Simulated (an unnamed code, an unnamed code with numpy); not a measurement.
**CdTe: photoexcited carriers and the lattice**

What does a dense electron–hole plasma do to the lattice of CdTe?

Main program and level: unnamed code; DFT LDA, scalar-relativistic, plane waves, PAW.

This is a report of a sequence of runs, with most program output left out.

The database entry behind the starting cell differs from later determinations by our own check (an axis about 1.1 % short against later determinations), so it need not match the best structure at ambient conditions.

### Step 1. Set-up

It takes space group F-43m (No. 216, cubic). The conventional cell has a = 6.410 Å, b = 6.410 Å, c = 6.410 Å, α = 90.00°, β = 90.00°, γ = 90.00°. Cd has 4 Te at 2.78 Å nearest. Te has 4 Cd at 2.78 Å nearest. Farther neighbours and most contacts between anions are not listed.

### Step 2. Run at the given cell

The cell keeps its given size, so that the results do not carry the functional's error in volume. Symmetry or small forces leave the ions in place.

File input.yaml:

```yaml
crystal:
  lattice:
    - [0.0, 3.205, 3.205]
    - [3.205, 0.0, 3.205]
    - [3.205, 3.205, 0.0]
  atoms:
    - { symbol: Cd, position: [0.0, 0.0, 0.0] }
    - { symbol: Te, position: [0.75, 0.75, 0.75] }
kpoints:
  mp_grid: { grid: [8, 8, 8] }
hamiltonian:
  xc: lda
scf:
  occupations: { method: gaussian, width: 0.02 }
output:
  forces: true
  stress: true
  eigenvalues: true
  populations: true
  write_density: true
  write_potential: true
  elf: true
  volumetric_format: npy
```

On the command line:

```
$ dft run input.yaml --threads 4 --pin off --max-ram 8192MiB --backend cpu --events-out ev --progress --plain --runs-dir out
```

The job ended after 1.3 s (4 threads of Arm Neoverse V2, shared host; peak memory 0.44 GiB; 4.4 s of CPU time).

Numbers from this step:

```
free energy                         : -14945.8109 eV
pressure                            : -0.02861 GPa
energy per atom                     : -7472.9054 eV
volume per atom                     : 32.92 Å³
VBM k                               : 0, 0, 0
CBM k                               : 0, 0, 0
gap on the ground-state mesh        : 0.6112 eV
direct gap on the ground-state mesh : 0.6112 eV
```

ELF in the ac plane of a cell with a along [110], b along [-110] and c along [001] of the cube at fractional y = 0.000, with atoms of Cd and Te within 0.2 Å of it. It is the smooth field of the valence electrons, not physical close to the nuclei.

Ten even steps from '0' (0.01) to '9' (0.83), each cell a mean:
```
8632223222468752223322257
5432100012345532110011235
2221000001222221100001222
1110000000111111000000111
1100000000011100000000001
0000000000000000000000000
0000000000000000000000000
0000123210000000122221000
0002466642000001356653100
0025777775200014677776410
0157654567510036664466630
0266521256620147631136741
1366400047631257620026742
2257520257522236631136632
3236654576333324764467423
6523676763356642577775246
9732466642479852356653258
```
Columns run along a (9.1 Å), rows up along c (6.4 Å), edges of the conventional cell, whose origin can differ from the input's. Atoms in or near the plane, at fractional coordinates: Cd at (0.50, 0.00), Cd at (0.00, 0.00), Te at (0.75, 0.25), Te at (0.25, 0.25).

Electrostatic potential energy in the ac plane of a cell with a along [110], b along [-110] and c along [001] of the cube at fractional y = 0.000, with atoms of Cd and Te within 0.2 Å of it. With pseudopotentials it is smooth inside the atoms' cores, unlike the true potential.

Ten even steps from '_' (-19 eV) to '@' (29 eV), each cell a mean:
```
____::++********++==..________--++********++--____
__..--++**********++--..____::==++********++==::__
--==++**************++==----==++************++==--
++++******************++++++********************++
**************************************************
**************************************************
**************************************************
**************************************************
**********++++++********************++++**********
******++++==--==++**************++==----==++******
******++::::::::--++**********++==::::::::==++****
****++--::##@@##::==++********++::==@@%%==::++****
****++----@@@@@@----++******++==..##@@@@**::==++**
++++++--::##@@##::--++++++++++==::==@@@@==::++++++
..--====::::--::::====::..::--==--::::::::====--::
____::==++==--==++==::______..==++==----==++==..__
____..==++++++++++==..________--++++++++++++--____
```
Columns run along a (9.1 Å; values clipped at the 3rd and 97th percentile), rows up along c (6.4 Å), edges of the conventional cell, whose origin can differ from the input's. Atoms in or near the plane, at fractional coordinates: Cd at (0.50, 0.00), Cd at (0.00, 0.00), Te at (0.75, 0.25), Te at (0.25, 0.25).

Valence density in the ac plane of a cell with a along [110], b along [-110] and c along [001] of the cube at fractional y = 0.000, with atoms of Cd and Te within 0.2 Å of it. It is the smooth field of the valence electrons, not physical close to the nuclei.

Ten steps, logarithmic in the rise over the least value, from '_' (0 e/Å³) to '@' (22 e/Å³), each cell a mean:
```
@@##==..__________..==##@@%%**::..________..::**%%
**++::..__________..::++****--..____________..--**
::::..______________..::::::..________________..::
__________________________________________________
__________________________________________________
__________________________________________________
__________________________________________________
__________________________________________________
____________..______________________....__________
________..::::::..______________....::::....______
______..::====--::..__________....--====--....____
____..::==##%%**==::..________..::++####++::..____
____..::++%%@@%%++::..______....--**@@%%**--....__
......::==##%%##==::..........::--++####++--......
==--::::::==++==::::::--====::::::--====--::::::==
%%**--....::::::..::--**%%##++::..::::::::..::++##
@@%%==..............==%%@@@@**--............--**@@
```
Columns run along a (9.1 Å), rows up along c (6.4 Å), edges of the conventional cell, whose origin can differ from the input's. Atoms in or near the plane, at fractional coordinates: Cd at (0.50, 0.00), Cd at (0.00, 0.00), Te at (0.75, 0.25), Te at (0.25, 0.25).

### Step 3. Ground state, excited electrons 0 e/cell

input.yaml, the sections that differ from step 2:

```yaml
kpoints:
  mp_grid: { grid: [10, 10, 10] }
scf:
  occupations: { method: fermi_dirac, width: 0.026 }
  n_extra_bands: 8
output:
  forces: true
  stress: true
  eigenvalues: true
  populations: true
# crystal, hamiltonian: as in step 2
```

Elapsed: 1.9 s, on 4 threads; peak memory 0.48 GiB.

Numbers from this step:

- free energy: -14945.8119 eV
- energy per atom: -7472.9060 eV
- gap on the ground-state mesh: 0.6117 eV
- direct gap on the ground-state mesh: 0.6117 eV

At this level the gap is 0.61 eV on the k-mesh of the self-consistent run, which can miss the band edges.

### Step 4. Phonons, excited electrons 0 e/cell

The force constants come from forces on displaced atoms.

input.yaml, the sections that differ from step 3:

```yaml
output:
  eigenvalues: true
phonons:
  method: fd
  supercell: [2, 2, 2]
  temperatures: { t_max: 1000, t_step: 50 }
  qpath:
    path:
      - [[0.0, 0.0, 0.0], [-0.5, -0.5, 0.0], [-0.375, -0.375, 0.25]]
      - [[-0.375, 0.0, 0.375], [0.0, 0.0, 0.0], [0.0, 0.0, 0.5], [-0.5, -0.25, 0.25], [-0.5, -0.5, 0.0]]
    npoints: 10
# crystal, kpoints, hamiltonian, scf: as in step 3
```

Run time: 2.8 min. Hardware: 4 threads; peak memory 4 GiB; 11 min of CPU time.

This step gave:

```yaml
free_energy: -119566.4953 eV
supercell_atoms: 16
gamma_frequencies: 0, 0, 0, 147.9, 147.9, 147.9 cm⁻¹ (negative: imaginary), no LO-TO term
eps_static_absent: rigid_motions_undeclared
lowest_on_path: 0 cm⁻¹
zero_point_energy: 0.03888 eV/cell
point_group: -43m
unstable_on_mesh: no
share_imaginary: 0
highest_frequency: 166.9 cm⁻¹
mean_frequency: 104.5 cm⁻¹
debye_temperature_moment2: 217 K, from the second moment of the spectrum
log_mean_frequency: 86.8 cm⁻¹
```

LO-TO term included. The phonon branches at the labelled points (cm⁻¹):

```tsv
point	branch 1	branch 2	branch 3	branch 4	branch 5	branch 6
Γ	0	0	0	148	148	167
halfway	26	26	78	151	151	160
X	35	35	132	133	154	154
halfway	35	45	128	132	154	157
U	34	60	117	132	153	160
jump to K	34	60	117	132	153	160
halfway	24	45	76	150	153	156
Γ	0	0	0	148	148	167
halfway	21	21	73	149	149	161
L	29	29	110	149	151	151
halfway	34	55	107	139	153	158
W	46	59	118	127	156	159
halfway	40	47	125	130	156	157
X	35	35	132	133	154	154
```

The phonon density of states has structure finer than the step of the table below, so its rows give means over 5 cm⁻¹, whole bins alone (the curve runs from 1 to 167 cm⁻¹). Peaks (cm⁻¹: height): 35.0: 0.0937, 107.0: 0.0576, 151.0: 0.263.

Tetrahedra on 18 18 18, mean over bins of 2 cm⁻¹. The phonon density of states by wavenumber; means over each step:

```tsv
wavenumber (cm⁻¹)	phonon density of states (1/cm⁻¹/cell)
5	7.6e-4
10	0.00314
15	0.00802
20	0.0170
25	0.0368
30	0.0792
35	0.0835
40	0.0474
45	0.0318
50	0.0306
55	0.0344
60	0.0347
65	0.00897
70	0.00491
75	0.00619
80	0.00775
85	0.00983
90	0.0126
95	0.0166
100	0.0231
105	0.0396
110	0.0310
115	0.0173
120	0.00942
125	0.00489
130	0.0147
135	0.0317
140	0.0358
145	0.0427
150	0.181
155	0.200
160	0.0842
```

### Step 5. Self-consistent run, excited carriers

input.yaml, the sections that differ from step 4:

```yaml
scf:
  occupations: { method: fermi_dirac, width: 0.026, conduction_electrons: 0.04 }
  n_extra_bands: 8
output:
  forces: true
  stress: true
  eigenvalues: true
  populations: true
# crystal, kpoints, hamiltonian: as in step 4
# phonons: removed
```

Wall time 2.2 s (4 threads); peak memory 0.46 GiB; 8.2 s of CPU time.

### Step 6. Phonons, excited electrons 0.04 e/cell

input.yaml, the sections that differ from step 5:

```yaml
output:
  eigenvalues: true
phonons:
  method: fd
  supercell: [2, 2, 2]
  temperatures: { t_max: 1000, t_step: 50 }
  qpath:
    path:
      - [[0.0, 0.0, 0.0], [-0.5, -0.5, 0.0], [-0.375, -0.375, 0.25]]
      - [[-0.375, 0.0, 0.375], [0.0, 0.0, 0.0], [0.0, 0.0, 0.5], [-0.5, -0.25, 0.25], [-0.5, -0.5, 0.0]]
    npoints: 10
# crystal, kpoints, hamiltonian, scf: as in step 5
```

Elapsed: 2.4 min, on 4 threads; peak memory 4 GiB.

No LO-TO term. The phonon branches at the labelled points (cm⁻¹):

```tsv
point	branch 1	branch 2	branch 3	branch 4	branch 5	branch 6
Γ	0	0	0	144	144	144
halfway	26	26	79	146	149	149
X	35	35	130	131	154	154
halfway	35	43	126	130	154	156
U	34	57	116	130	153	159
jump to K	34	57	116	130	153	159
halfway	23	40	77	145	148	152
Γ	0	0	0	144	144	144
halfway	20	20	70	147	147	148
L	28	28	105	147	150	150
halfway	33	53	106	137	152	158
W	44	57	117	126	156	158
halfway	39	46	124	128	155	157
X	35	35	130	131	154	154
```

On this path the spectrum ends at 160 cm⁻¹ (between K and Γ). No branch goes imaginary on this path.

### Step 7. Self-consistent run, excited carriers

input.yaml, the sections that differ from step 6:

```yaml
scf:
  occupations: { method: fermi_dirac, width: 0.026, conduction_electrons: 0.12 }
  n_extra_bands: 8
output:
  forces: true
  stress: true
  eigenvalues: true
  populations: true
# crystal, kpoints, hamiltonian: as in step 6
# phonons: removed
```

Wall time 2.4 s (4 threads); peak memory 0.46 GiB.

### Step 8. Phonons, excited electrons 0.12 e/cell

input.yaml, the sections that differ from step 7:

```yaml
output:
  eigenvalues: true
phonons:
  method: fd
  supercell: [2, 2, 2]
  temperatures: { t_max: 1000, t_step: 50 }
  qpath:
    path:
      - [[0.0, 0.0, 0.0], [-0.5, -0.5, 0.0], [-0.375, -0.375, 0.25]]
      - [[-0.375, 0.0, 0.375], [0.0, 0.0, 0.0], [0.0, 0.0, 0.5], [-0.5, -0.25, 0.25], [-0.5, -0.5, 0.0]]
    npoints: 10
# crystal, kpoints, hamiltonian, scf: as in step 7
```

Run time: 2.4 min. Hardware: 4 threads; peak memory 4 GiB.

No LO-TO term. Phonon branches along the path, in cm⁻¹:

```tsv
point	branch 1	branch 2	branch 3	branch 4	branch 5	branch 6
Γ	0	0	0	143	143	143
halfway	23	23	74	142	148	148
X	32	32	125	125	153	153
halfway	32	39	121	125	153	154
U	31	50	112	126	152	156
jump to K	31	50	112	126	152	156
halfway	22	35	73	142	146	150
Γ	0	0	0	143	143	143
halfway	19	19	65	144	146	146
L	26	26	98	142	148	148
halfway	31	47	101	133	150	155
W	40	51	114	122	154	156
halfway	36	42	120	123	154	155
X	32	32	125	125	153	153
```

On this path the spectrum ends at 157 cm⁻¹ (between K and Γ). No branch goes imaginary on this path.

### Step 9. Self-consistent run, excited carriers

input.yaml, the sections that differ from step 8:

```yaml
scf:
  occupations: { method: fermi_dirac, width: 0.026, conduction_electrons: 0.3 }
  n_extra_bands: 8
output:
  forces: true
  stress: true
  eigenvalues: true
  populations: true
# crystal, kpoints, hamiltonian: as in step 8
# phonons: removed
```

Run time: 2.5 s. Hardware: 4 threads; peak memory 0.46 GiB; 9.3 s of CPU time.

### Step 10. Phonons, excited electrons 0.3 e/cell

input.yaml, the sections that differ from step 9:

```yaml
output:
  eigenvalues: true
phonons:
  method: fd
  supercell: [2, 2, 2]
  temperatures: { t_max: 1000, t_step: 50 }
  qpath:
    path:
      - [[0.0, 0.0, 0.0], [-0.5, -0.5, 0.0], [-0.375, -0.375, 0.25]]
      - [[-0.375, 0.0, 0.375], [0.0, 0.0, 0.0], [0.0, 0.0, 0.5], [-0.5, -0.25, 0.25], [-0.5, -0.5, 0.0]]
    npoints: 10
# crystal, kpoints, hamiltonian, scf: as in step 9
```

Run time: 2.8 min. Hardware: 4 threads; peak memory 4 GiB.

### Step 11. The series

This step: DFT LDA, scalar-relativistic, plane waves, PAW (unnamed code with numpy post-processing).

At the cell of the ground state; adiabatic phonons, no LO-TO term. Series, by row:

```tsv
x electrons a cell held in the conduction bands (e/cell)	carriers (cm^-3)	pressure change (GPa)	gap between the band sets (eV)	Fermi level - valence top (eV)	largest force component (eV/Å)	highest Γ mode (cm⁻¹)	lowest optical Γ mode (cm⁻¹)	lowest mode off Γ (cm⁻¹)
0	0	-0.001	0.6117	-	0	147.9	147.9	28.8
0.04	6.07e20	0.235	0.6225	-	0	144	144	28.2
0.12	1.82e21	0.713	0.645	-	0	142.6	142.6	26.2
0.3	4.56e21	1.945	0.6914	-	0	134.1	134.1	11.1
```

The frequency by x electrons a cell held in the conduction bands:

```tsv
x electrons a cell held in the conduction bands (e/cell)	highest Γ mode (cm⁻¹)	lowest optical Γ mode (cm⁻¹)	lowest mode off Γ (cm⁻¹)
0.000	148	148	28.8
0.040	144	144	28.2
0.120	143	143	26.2
0.300	134	134	11.1
```

### Step 12. What came out

| Quantity | Value |
| --- | --- |
| x electrons a cell held in the conduction bands (e/cell), first and last | 0 and 0.3 |
| carriers (cm^-3), first and last | 0 and 4.56e21 |
| pressure change (GPa), first and last | -0.001 and 1.945 |
| gap between the band sets (eV), first and last | 0.6117 and 0.6914 |
| highest Γ mode (cm⁻¹), first and last | 147.9 and 134.1 |
| lowest optical Γ mode (cm⁻¹), first and last | 147.9 and 134.1 |
| lowest mode off Γ (cm⁻¹), first and last | 28.8 and 11.1 |

What this shows: With 0.3 excited electrons a cell the highest zone-centre frequency falls by 9.3 %. The highest zone-centre frequency goes from 148 to 134 cm⁻¹ at the last point. The lowest frequency off the zone centre on the q-mesh goes from 29 to 11 cm⁻¹ at the last point. At the last point the carriers raise the mean pressure on the clamped cell by 1.9 GPa. Frequencies are ranked by size, not followed by pattern, so where modes cross a single mode can soften far more than these figures show. The ions stay at their ground-state places. The gap column is the Kohn–Sham value and leaves out the change in screened exchange among the carriers. Electrons and holes keep separate Fermi levels, as after a light pulse and before recombination. Spin–orbit coupling is left out, which can shift and split bands of the heavier elements.

[Launcher and loader lines and one remark on files are left out of these logs.]

[Logs are printed without paths, hosts, clocks, repeated set-up lines and the standing remarks that a program may print on its own settings, such as how far it seeks lower states.]

[Hosts, paths, dates, database ids (printed as entryN), source tags and the programs' standing remarks are cut or masked in the printed files.]
